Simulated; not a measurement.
# From PBE to G0W0: HgS (Cinnabar), part 2 of 2

How far does one-shot GW move the PBE gap of HgS (Cinnabar)?

PBE, then G0W0 on it, plane waves, PAW. Known limits of the many-body steps: finite bands, screening cutoff and k mesh; no spin-orbit coupling in G0W0; d shells not analysed.

So far. Step 2 (The PBE band structure): Over mesh and path the gap is 1.414 eV, from k = (0.000, 0.000, 0.300) to k = Γ. The least direct gap found is 1.448 eV, at k = Γ.

In doubt: masses and optical values from hybrid runs of this build are listed as unsure (in some of the runs), which bears on the screening that GW takes from such a start.

## (3) One-shot GW

G0W0 replaces the xc potential by a self-energy built once from the orbitals of the start. Levels are corrected in the window of bands that the input names, at points of the mesh.

This step: G0W0 on PBE, plane waves, PAW.

Contents of input.yaml:

```yaml
crystal:
  lattice:
    - [4.145, 0.0, 0.0]
    - [-2.0725, 3.5896752987, 0.0]
    - [0.0, 0.0, 9.496]
  atoms:
    - { symbol: Hg, position: [0.7198, 0.0, 0.6666666667] }
    - { symbol: Hg, position: [0.0, 0.7198, 0.3333333333] }
    - { symbol: Hg, position: [0.2802, 0.2802, 0.0] }
    - { symbol: S, position: [0.4889, 0.0, 0.1666666667] }
    - { symbol: S, position: [0.0, 0.4889, 0.8333333333] }
    - { symbol: S, position: [0.5111, 0.5111, 0.5] }
kpoints:
  mp_grid: { grid: [6, 6, 2] }
hamiltonian:
  xc: pbe
scf:
  occupations: { method: fixed }
gw:
  n_empty_bands: 907
  ecut_chi: 200.0
  qp_bands: [v2, c2]
  qp_kpoints: band_edges
  screening: { model: contour_deformation }
```

On the command line:

```sh
dft run input.yaml --threads 3 --pin off --max-ram 92160MiB --backend cuda --events-out ev --progress --plain --runs-dir out --devices 1 --max-vram 13GiB  # rebuilt from the run's record
```

Numbers of over 12 decimals in the logs are rounded to 6 here.

The log of the run:

```text
GPUs: using 1 of 1 available (devices: 1).
[...]
GPU FFT provider: cuFFT
GPU libraries: cuBLAS 13.8.2, cuFFT 12.4.0, cuSOLVER 12.3.4
Crystal: 6 atoms, lattice volume = 141.293 Å³
Basis set: ecut = 420 eV, 2683 PW (Γ)
Bands: 47, of which v1, the nominal top of the filled ones, is band 39 counted from 1 (38 counted from 0)
Symmetry: 6 space group operations
[...]
k-points: 14 of 72 (time reversal used)
[...]
GPU buffer pool allocated for 57600 grid points (all kernels)
[...]
SCF iter   1: F=—  HF=-44147.267623 eV  |F-HF|=—  |Δ(HF+E_count)|=         —  Δρ=1.48e-3  dr2=2.17e-3  ethr=1.77e-3  ⟨swp⟩=5.2  Hψ=2259  notcnv=0  defer=80
[...]
SCF iter   6: F=-44147.268770 eV  HF=-44147.268770 eV  |F-HF|=1.22e-8  |Δ(HF+E_count)|=   1.15e-7  Δρ=3.28e-6  dr2=1.77e-8  ethr=1.28e-10  ⟨swp⟩=9.6  Hψ=2406  notcnv=0
SCF 1 converged in 6 iterations: F = -44147.268770 eV  dr2 = 1.77e-8
[...]
NSCF: frozen V_eff on 14 k-points
the band table was solved once the SCF had ended and its energy, with any forces and stress, was formed, with the checks that follow a solve (2490 applications of the Hamiltonian). They found nothing against the state; the energy, forces and stress were not computed again (output.eigenvalues in the input reference)
[...]
G₀W₀ screening: q 1/14
[... further progress lines ...]
SCF converged after 6 iterations
Free energy (F): -44147.268770 eV
[...]
Internal energy: -44147.268770 eV  (E = F + TS)
E sigma→0 (E₀):  -44147.268770 eV
Fermi energy:    8.896247 eV
[...]
--- Band table (eV; the first three rows and the last of 14) ---
  k-point 0: bands = [... 35 lower, 7.5245, 8.5769, 8.8962, 8.8962, 10.3439, 12.2862, 12.2862, 13.8297, ... 4 higher]
  k-point 1: bands = [... 35 lower, 7.6170, 8.8240, 8.8924, 8.8924, 11.2644, 11.2644, 11.9394, 13.7470, ... 4 higher]
  k-point 2: bands = [... 35 lower, 7.8145, 8.1465, 8.5328, 8.7850, 10.8532, 12.4508, 12.7858, 13.1972, ... 4 higher]
  k-point 13: bands = [... 35 lower, 6.8923, 6.9642, 6.9642, 8.3446, 11.6700, 12.3247, 12.3247, 13.8640, ... 4 higher]
--- G₀W₀: contour deformation, 7 samples at zero and on the imaginary axis and 1 off it, 72 q-points, 907 empty bands' worth ---
  eigenvalues of the whole cell's RPA ε∞ on this k-mesh (on a slab, of 1 + 4πα/V) = 7.2919, 7.2919, 9.5265; static W/v taken at q = 0 is 0.122441
  bands read: the sum over 946 bands ends inside a degenerate multiplet in 2 slots, whose members it reads at an even weight; the widest, k=0: bands 946 to 947 (counted from 1) at 1/2 each
  gw.qp_kpoints: band_edges: 13 of 14 stored k-points solved, in 1 pass; an edge of the gap read off the rows below is read off those points alone
    valence top: of the k-points left out ik 13 came nearest to being solved in a further pass, in band 39 (counted from 1, as in the quasiparticle table): it holds the edge there only if its correction is more favourable than any solved in that band by at least 0.552 eV; those differ by 0.038 eV
    conduction bottom: of the k-points left out ik 13 came nearest to being solved in a further pass, in band 40 (counted from 1, as in the quasiparticle table): it holds the edge there only if its correction is more favourable than any solved in that band by at least 1.326 eV; those differ by 0.107 eV
    ik  band        ε_KS         Σx   Σc(E_QP)       V_xc       Z   E_QP_lin       E_QP  E_QP is
     0    38      8.8962   -20.6559     2.1113   -17.8501  0.7445     8.1930     8.2017  root
     0    39      8.8962   -20.6559     2.1113   -17.8501  0.7445     8.1930     8.2017  root
     0    40     10.3439   -15.3534    -2.9335   -18.3800  0.7736    10.4370    10.4369  root
     0    41     12.2862    -9.8380    -3.9416   -13.8613  0.7820    12.3680    12.3679  root
     1    38      8.8924   -20.9159     2.1178   -18.0933  0.7456     8.1788     8.1876  root
     1    39      8.8924   -20.9159     2.1178   -18.0933  0.7456     8.1788     8.1876  root
     1    40     11.2644   -13.4965    -3.6903   -17.3633  0.7701    11.4413    11.4409  root
     1    41     11.2644   -13.4965    -3.6903   -17.3633  0.7701    11.4413    11.4409  root
     2    38      8.5328   -20.2767     2.2547   -17.3102  0.7405     7.8107     7.8211  root
     2    39      8.7850   -20.2840     2.0741   -17.5081  0.7448     8.0741     8.0832  root
     2    40     10.8532   -13.3498    -3.5197   -17.0000  0.7736    10.9839    10.9836  root
     2    41     12.4508   -11.6679    -4.3546   -16.2952  0.7578    12.7249    12.7236  root
     3    38      8.4414   -19.7761     2.3143   -16.7474  0.7361     7.7159     7.7270  root
     3    39      8.8215   -20.8684     2.0816   -18.0864  0.7475     8.1125     8.1212  root
     3    40     11.5596   -13.0112    -3.9013   -17.1123  0.7679    11.7600    11.7594  root
     3    41     11.6764   -12.8866    -3.9091   -16.9810  0.7657    11.8621    11.8617  root
     4    38      8.2773   -20.5522     2.3050   -17.5241  0.7410     7.5431     7.5543  root
     4    39      8.4926   -19.8679     2.1348   -17.0131  0.7430     7.7622     7.7727  root
     4    40     11.2462   -11.6868    -3.7308   -15.5983  0.7756    11.4272    11.4268  root
     4    41     11.9609   -11.3844    -4.0896   -15.6495  0.7688    12.1368    12.1363  root
     5    38      8.1213   -19.3666     2.3342   -16.3144  0.7343     7.3908     7.4034  root
     5    39      8.4506   -20.3695     2.1651   -17.4822  0.7447     7.7179     7.7284  root
     5    40     11.1861   -12.0867    -3.7503   -16.0162  0.7769    11.3657    11.3653  root
     5    41     11.7053   -10.9662    -3.9484   -15.0969  0.7733    11.8880    11.8875  root
     6    38      8.1836   -20.6489     2.2981   -17.6336  0.7416     7.4553     7.4664  root
     6    39      8.2647   -19.9075     2.2465   -16.9283  0.7408     7.5203     7.5321  root
     6    40     10.7017   -10.4221    -3.5682   -14.0989  0.7869    10.8105    10.8104  root
     6    41     11.9486   -11.8051    -4.0298   -16.0444  0.7678    12.1588    12.1581  root
     7    38      8.1933   -19.5983     2.1514   -16.7174  0.7417     7.4520     7.4639  root
     7    39      8.2366   -19.7358     2.1722   -16.8526  0.7406     7.5147     7.5256  root
     7    40     10.9721   -12.3694    -3.5763   -16.1007  0.7781    11.1274    11.1271  root
     7    41     11.6311   -12.1072    -3.7797   -16.0952  0.7663    11.8401    11.8395  root
     8    38      7.8584   -19.8588     2.2789   -16.8461  0.7411     7.1116     7.1247  root
     8    39      8.6729   -20.1884     2.1016   -17.3775  0.7442     7.9541     7.9637  root
     8    40     11.7375   -12.4397    -4.0225   -16.6485  0.7662    11.9243    11.9238  root
     8    41     11.9009   -11.3851    -4.0829   -15.7039  0.7663    12.1376    12.1367  root
     9    38      8.1217   -19.7566     2.3492   -16.6784  0.7364     7.3799     7.3928  root
     9    39      8.4268   -20.1917     2.1579   -17.3229  0.7447     7.7056     7.7158  root
     9    40     11.5832   -11.7085    -3.9540   -15.8442  0.7718    11.7653    11.7649  root
     9    41     11.7894   -11.7644    -4.0450   -16.0114  0.7718    11.9920    11.9914  root
    10    38      7.7291   -19.4220     2.3766   -16.3199  0.7343     6.9892     7.0037  root
    10    39      8.2818   -19.9305     2.1214   -17.0897  0.7441     7.5517     7.5624  root
    10    40     11.1609   -10.8174    -3.7435   -14.7176  0.7803    11.3180    11.3177  root
    10    41     11.8329   -11.3091    -4.0511   -15.5557  0.7721    12.0289    12.0284  root
    11    38      7.8508   -19.8449     2.3350   -16.7789  0.7373     7.1068     7.1199  root
    11    39      8.4112   -20.0713     2.0893   -17.2602  0.7461     7.6791     7.6894  root
    11    40     11.3641   -11.1542    -3.8506   -15.1715  0.7776    11.5312    11.5308  root
    11    41     11.7580   -11.4664    -3.9365   -15.6076  0.7692    11.9633    11.9627  root
    12    38      8.1071   -20.1181     2.1634   -17.2394  0.7434     7.3811     7.3918  root
    12    39      8.1071   -20.1181     2.1634   -17.2394  0.7434     7.3811     7.3918  root
    12    40     11.3863   -10.5170    -3.9477   -14.6247  0.7851    11.5466    11.5463  root
    12    41     11.7091   -10.4553    -4.0236   -14.6674  0.7756    11.8982    11.8976  root
```

It took 2.7 min on 1 × NVIDIA H100 80GB HBM3 (shared by 6 runs) with 3 threads of AMD EPYC 7R13 (Zen 3), shared host; peak memory 3.5 GiB; 4.4 min of CPU time.

Numbers from this step:

```
bands summed                                    : 946
RPA ε∞ on this mesh (eigenvalues)               : 7.292, 7.292, 9.527
plane waves in the screening matrix             : 897
q-points in the mesh                            : 72
G0W0 gap over the corrected points              : 2.235 eV
k of the valence top                            : 0, 0, 0
k of the conduction bottom                      : 0, 0, 0
starting gap on the mesh                        : 1.448 eV
Z at the valence top                            : 0.7445
Z at the conduction bottom                      : 0.7736
least direct G0W0 gap over the corrected points : 2.235 eV
```

Over 13 of 14 irreducible mesh points the G0W0 gap is 2.235 eV, direct, at k = Γ. The PBE gap of this run on the mesh is 1.448 eV. The two states that bound the G0W0 gap lie that far apart at the start, so the correction of the gap is 2.235 − 1.448 = +0.787 eV. The start of this run differs from the step before in mesh (6×6×4 and 6×6×2).

Labels follow the order of the start: v1 is the top filled band, c1 the lowest empty one; levels that stay degenerate share a row, the window can cut a multiplet, doubted levels are not marked in this list, bands outside the window were not corrected, and the list may be a part of the corrected levels. The levels before and after the correction (eV, zero at the valence-band top of each column):

```
           conduction bottom  valence top
Kohn-Sham               1.45         0.00
     G0W0               2.24         0.00
```

```
             level  occupation  energy (eV)
Kohn-Sham  Γ v2-v1           2        0.000
Kohn-Sham     Γ c1           0        1.448
Kohn-Sham     Γ c2           0        3.390
     G0W0  Γ v2-v1           2        0.000
     G0W0     Γ c1           0        2.235
     G0W0     Γ c2           0        4.166
```

The parts of the quasiparticle energy for the two states that bound the G0W0 gap, in eV on the run's own scale (QP = start + Σx + Σc − Vxc, with Σc at the quasiparticle energy):

```
             edge  k  band   start       Σx      Σc      Vxc      Z      QP
      valence top  Γ    38   8.896  −20.656   2.111  −17.850  0.745   8.202
conduction bottom  Γ    40  10.344  −15.353  −2.933  −18.380  0.774  10.437
```

## (4) Spin-orbit coupling in PBE

This run has two-component orbitals with spin-orbit coupling.

This step: DFT, PBE with spin-orbit coupling, plane waves, PAW.

input.yaml, the sections that differ from step 3:

```yaml
kpoints:
  mp_grid: { grid: [6, 6, 4] }
  band_path:
    path:
      - [0.0, 0.0, 0.0]
      - [0.5, 0.0, 0.0]
      - [0.33333333, 0.33333333, 0.0]
      - [0.0, 0.0, 0.5]
      - [0.5, 0.0, 0.5]
      - [0.33333333, 0.33333333, 0.5]
      - [0.0, 0.0, 0.3]
    npoints: 1
scf:
  occupations: { method: fixed }
  n_extra_bands: 12
magnetization:
  noncollinear: true
  spin_orbit: true
output:
  eigenvalues: true
# crystal, hamiltonian: as in step 3
# gw: removed
```

The log of the run:

```text
[...]
GPUs: using 1 of 1 available (devices: 1).
[...]
non-collinear run that drives no moment, with spin-orbit: no starting moment large enough to seed its density (crystal.atoms[].spin), no starting occupations that ask for one, no magnetisation constraint and no magnetic field, so the semilocal B_xc is pinned to zero
[...]
GPU FFT provider: cuFFT
GPU libraries: cuBLAS 13.8.2, cuFFT 12.4.0, cuSOLVER 12.3.4
Crystal: 6 atoms, lattice volume = 141.293 Å³
Basis set: ecut = 420 eV, 2683 PW (Γ)
Bands: 90, of which v1, the nominal top of the filled ones, is band 78 counted from 1 (77 counted from 0)
Symmetry: 6 space group operations + 6 with time reversal
[...]
k-points: 24 of 144 (time reversal used)
Projection manifold: j_resolved (fully-relativistic pseudo-atomic orbitals)
[...]
GPU buffer pool allocated for 57600 grid points (all kernels)
[...]
SCF iter   1: F=—  HF=-44269.465863 eV  |F-HF|=—  |Δ(HF+E_count)|=         —  Δρ=3.02e-2  dr2=1.19e0  dr2_m=0.00e0 (ungated)  ethr=3.10e-3  |M|=0.00e0 ∫|m|=0.00e0 μB  |m|>n=0.0e0 m-floor=0.0e0 τ_xc=0.0e0  β_m=0.30  ⟨swp⟩=5.2  Hψ=8518  notcnv=0  defer=179
[...]
spin=Noncollinear: Resta preconditioning applied to the charge; magnetization (m_x, m_y, m_z) channels mix plain (no charge-response kernel on spin).
SCF iter   2: F=—  HF=-44269.314624 eV  |F-HF|=—  |Δ(HF+E_count)|=   1.51e-1  Δρ=2.15e-2  dr2=5.48e-1  dr2_m=0.00e0 (ungated)  ethr=1.53e-3  |M|=0.00e0 ∫|m|=0.00e0 μB  |m|>n=0.0e0 m-floor=0.0e0 τ_xc=0.0e0  β_m=0.61  ⟨swp⟩=1.2  Hψ=2509  notcnv=0  defer=167
[...]
SCF iter   8: F=-44269.200620 eV  HF=-44269.200620 eV  |F-HF|=2.19e-8  |Δ(HF+E_count)|=   6.48e-7  Δρ=3.61e-6  dr2=1.97e-8  dr2_m=0.00e0 (ungated)  ethr=1.28e-10  |M|=0.00e0 ∫|m|=0.00e0 μB  |m|>n=0.0e0 m-floor=0.0e0 τ_xc=0.0e0  ⟨swp⟩=11.9  Hψ=8714  notcnv=0
SCF 1 converged in 8 iterations: F = -44269.200620 eV  dr2 = 1.97e-8
[...]
SCF converged after 8 iterations
Magnetization: |M| = 0.0000 μB,  M = (+0.0000, +0.0000, +0.0000) μB
Absolute magnetization: 0.0000 μB (∫|m|)
  site 0: m = (+0.0000, +0.0000, +0.0000) μB, |m| = 0.0000 μB  (R = 0.98 Å)
  site 1: m = (+0.0000, +0.0000, +0.0000) μB, |m| = 0.0000 μB  (R = 0.98 Å)
  site 2: m = (+0.0000, +0.0000, +0.0000) μB, |m| = 0.0000 μB  (R = 0.98 Å)
  site 3: m = (+0.0000, +0.0000, +0.0000) μB, |m| = 0.0000 μB  (R = 0.98 Å)
  site 4: m = (+0.0000, +0.0000, +0.0000) μB, |m| = 0.0000 μB  (R = 0.98 Å)
  site 5: m = (+0.0000, +0.0000, +0.0000) μB, |m| = 0.0000 μB  (R = 0.98 Å)
Free energy (F): -44269.200620 eV
[...]
Internal energy: -44269.200620 eV  (E = F + TS)
E sigma→0 (E₀):  -44269.200620 eV
Fermi energy:    8.958305 eV
[...]
--- Band table (eV; the first three rows and the last of 24) ---
  k-point 0: bands = [... 74 lower, 8.9065, 8.9065, 8.9158, 8.9158, 10.3630, 10.3630, 12.2164, 12.2164, ... 8 higher]
  k-point 1: bands = [... 74 lower, 8.8501, 8.8652, 8.9454, 8.9583, 10.5950, 10.6438, 11.9253, 11.9294, ... 8 higher]
  k-point 2: bands = [... 74 lower, 8.9117, 8.9117, 8.9251, 8.9251, 11.2367, 11.2367, 11.2951, 11.2951, ... 8 higher]
  k-point 23: bands = [... 74 lower, 6.9949, 6.9949, 8.3530, 8.3530, 11.6559, 11.6559, 12.2842, 12.2916, ... 8 higher]
```

The job ended after 11 s (1 × NVIDIA H100 80GB HBM3 (shared by 6 runs) with 3 threads; peak memory 0.98 GiB).

This step gave:

| Quantity | Value |
| --- | --- |
| gap | 1.404 eV |
| valence top at | k = (0.000, 0.000, 0.300) |
| conduction bottom at | Γ |
| least direct gap | 1.447 eV |

Over mesh and listed points the gap is 1.404 eV, from k = (0.000, 0.000, 0.300) to k = Γ. The least direct gap found is 1.447 eV, at k = Γ. PBE+SOC against PBE: 1.404 − 1.414 = −0.010 eV, with the same mesh, set of files (read in its fully relativistic form for the spin-orbit run) and cutoff, and both edges at the same k points. The spin-orbit run sees mesh and listed points alone, so its gap is an upper bound: the coupling can move an edge off these points, the more so as this crystal has no centre of inversion, and the change over the zone, its sign included where it is small, is not known.

## (5) The runs together

Each gap is the least one over the points named; times are wall times on shared hosts, not benchmarks. A G0W0 time includes the run's own self-consistent start. Runs with listed points see these and the mesh alone, so an edge that moves elsewhere is missed. Rows marked * are further runs, not shown as steps, whose inputs differ from the G0W0 step on the same start in the columns given; solver thresholds can differ too.

```
    level   mesh       files, cutoff    bands summed, screening                            points  gap (eV)            valence top  conduction bottom  least direct gap (eV)     time
      PBE  6×6×4  soft_2 PAW, 420 eV                          -                     mesh and path     1.414  (0.000, 0.000, 0.300)                  Γ                  1.448    6.9 s
  PBE+SOC  6×6×4  soft_2 PAW, 420 eV                          -            mesh and listed points     1.404  (0.000, 0.000, 0.300)                  Γ                  1.447     11 s
G0W0@PBE*  6×6×2  soft_2 PAW, 420 eV                 188, 60 eV  13 of 14 irreducible mesh points     2.199                      Γ                  Γ                  2.199     20 s
G0W0@PBE*  6×6×2  soft_2 PAW, 420 eV                460, 120 eV  13 of 14 irreducible mesh points     2.225                      Γ                  Γ                  2.225     41 s
 G0W0@PBE  6×6×2  soft_2 PAW, 420 eV                946, 200 eV  13 of 14 irreducible mesh points     2.235                      Γ                  Γ                  2.235  2.7 min
G0W0@PBE*  6×6×2  soft_2 PAW, 420 eV  460, 120 eV, plasmon pole  13 of 14 irreducible mesh points     2.278                      Γ                  Γ                  2.278     55 s
```

## (6) Results

```json
{
 "PBE gap over mesh and path": "1.414 eV, from k = (0.000, 0.000, 0.300) to k = Γ",
 "G0W0@PBE gap over 13 of 14 irreducible mesh points": "2.235 eV, direct, at k = Γ",
 "PBE+SOC gap over mesh and listed points": "1.404 eV",
 "estimated limit in bands and cutoff, on this mesh": "2.244 eV",
 "GW settings": "6×6×2 mesh, 907 empty bands, screening to 200 eV",
 "known limits": "finite bands, screening cutoff and k mesh; no spin-orbit coupling in G0W0; d shells not analysed"
}
```

What this shows: Over 13 of 14 irreducible mesh points the G0W0 gap is 2.235 eV, direct, at k = Γ. The PBE gap of this run on the mesh is 1.448 eV. The two states that bound the G0W0 gap lie that far apart at the start, so the correction of the gap is 2.235 − 1.448 = +0.787 eV. The valence state moves by 8.202 − 8.896 = −0.694 eV and the conduction state by 10.437 − 10.344 = +0.093 eV, on the run's own scale; with 188 bands the edge states move by −0.170 and +0.582 eV, so the split between the edges depends on the bands and cutoff. Over mesh and path, PBE puts the valence top at k = (0.000, 0.000, 0.300), where no G0W0 correction was computed. The G0W0 gap over the whole zone is therefore not known from this run; at its settings it can only be equal to or under the 2.235 eV found, and no correction is carried over from another point. For the start itself the gap is 1.414 eV over mesh and path and 1.448 eV on the mesh of the G0W0 run, in runs that differ in mesh (6×6×4 and 6×6×2). From 188 bands and 60 eV to 946 bands and 200 eV the gap moves by 2.235 − 2.199 = +0.036 eV (rung by rung 2.199, 2.225, 2.235 eV); bands and screening cutoff rise together, so their parts are not told apart. A line in one over the bands through the two highest rungs gives 2.235 + (2.235 − 2.225) × 460 / (946 − 460) = 2.244 eV, and through the pair below 2.225 + (2.225 − 2.199) × 188 / (460 − 188) = 2.243 eV. The two agree within 0.03 eV and the same two states bound the gap in each rung, so 2.244 eV is taken as an estimate of the limit on this mesh. With the plasmon pole model in place of the contour deformation model and all else as in the G0W0@PBE row with 460 bands, the gap differs by 2.278 − 2.225 = +0.053 eV. G0W0 on other starts in this series, not shown as steps and not all at these settings: 2.670 eV on HSE06 (6×6×2, soft_2 PAW, 460 bands, 120 eV) and 2.846 eV on PBE0 (6×6×2, soft_2 PAW, 460 bands, 120 eV). PBE+SOC against PBE: 1.404 − 1.414 = −0.010 eV, with the same mesh, set of files (read in its fully relativistic form for the spin-orbit run) and cutoff, and both edges at the same k points. The spin-orbit run sees mesh and listed points alone, so its gap is an upper bound: the coupling can move an edge off these points, the more so as this crystal has no centre of inversion, and the change over the zone, its sign included where it is small, is not known. What spin-orbit coupling does to the G0W0 levels was not computed, so no sum with the G0W0 gap is formed. The G0W0 runs are scalar-relativistic. One-shot GW is known to converge slowly in bands for compounds with shallow d shells. The cell holds Hg; the filling of the d shell and its place against the gap were not analysed here. No pair of G0W0 runs that differ in the mesh alone is shown (6×6×2 is a supercell whose nearest images lie 19 Å apart), so the error from the mesh is not known here. G0W0@PBE runs of this series with other atomic data on the same mesh, not shown as steps, give 2.218 eV (hard PAW, 690 eV, 460 bands, screening to 120 eV; the table's row with the same empty bands and screening cutoff has 2.225 eV); where bands and cutoffs differ too, the part of the files is not isolated.

[Paths, hosts, dates, memory and timing lines, banners, echoed tables and standing remarks are left out of the program output.]

[Logs are printed without paths, hosts, clocks, repeated set-up lines and the standing remarks that a program may print on its own settings, such as how far it seeks lower states.]

[Runs of the session that timed out or met a known fault of the program may be left out.]

[Cells called generated may have been cut or substituted from an entry of the Crystallography Open Database or the Materials Project.]

[Hosts, paths, dates, database ids (printed as entryN), source tags and the programs' standing remarks are cut or masked in the printed files.]

[Where an RPA ε∞ is given, it is that of the G0W0 mesh and is not shown converged in it. Names of k-points follow the symmetry that the program found, which can be lower than the space group named. Band edges on a path are those of the sampled points; other points can move an edge, and change direct to indirect where valleys lie close.]

[Hybrid gaps are those of their k-mesh and are not shown converged in it.]
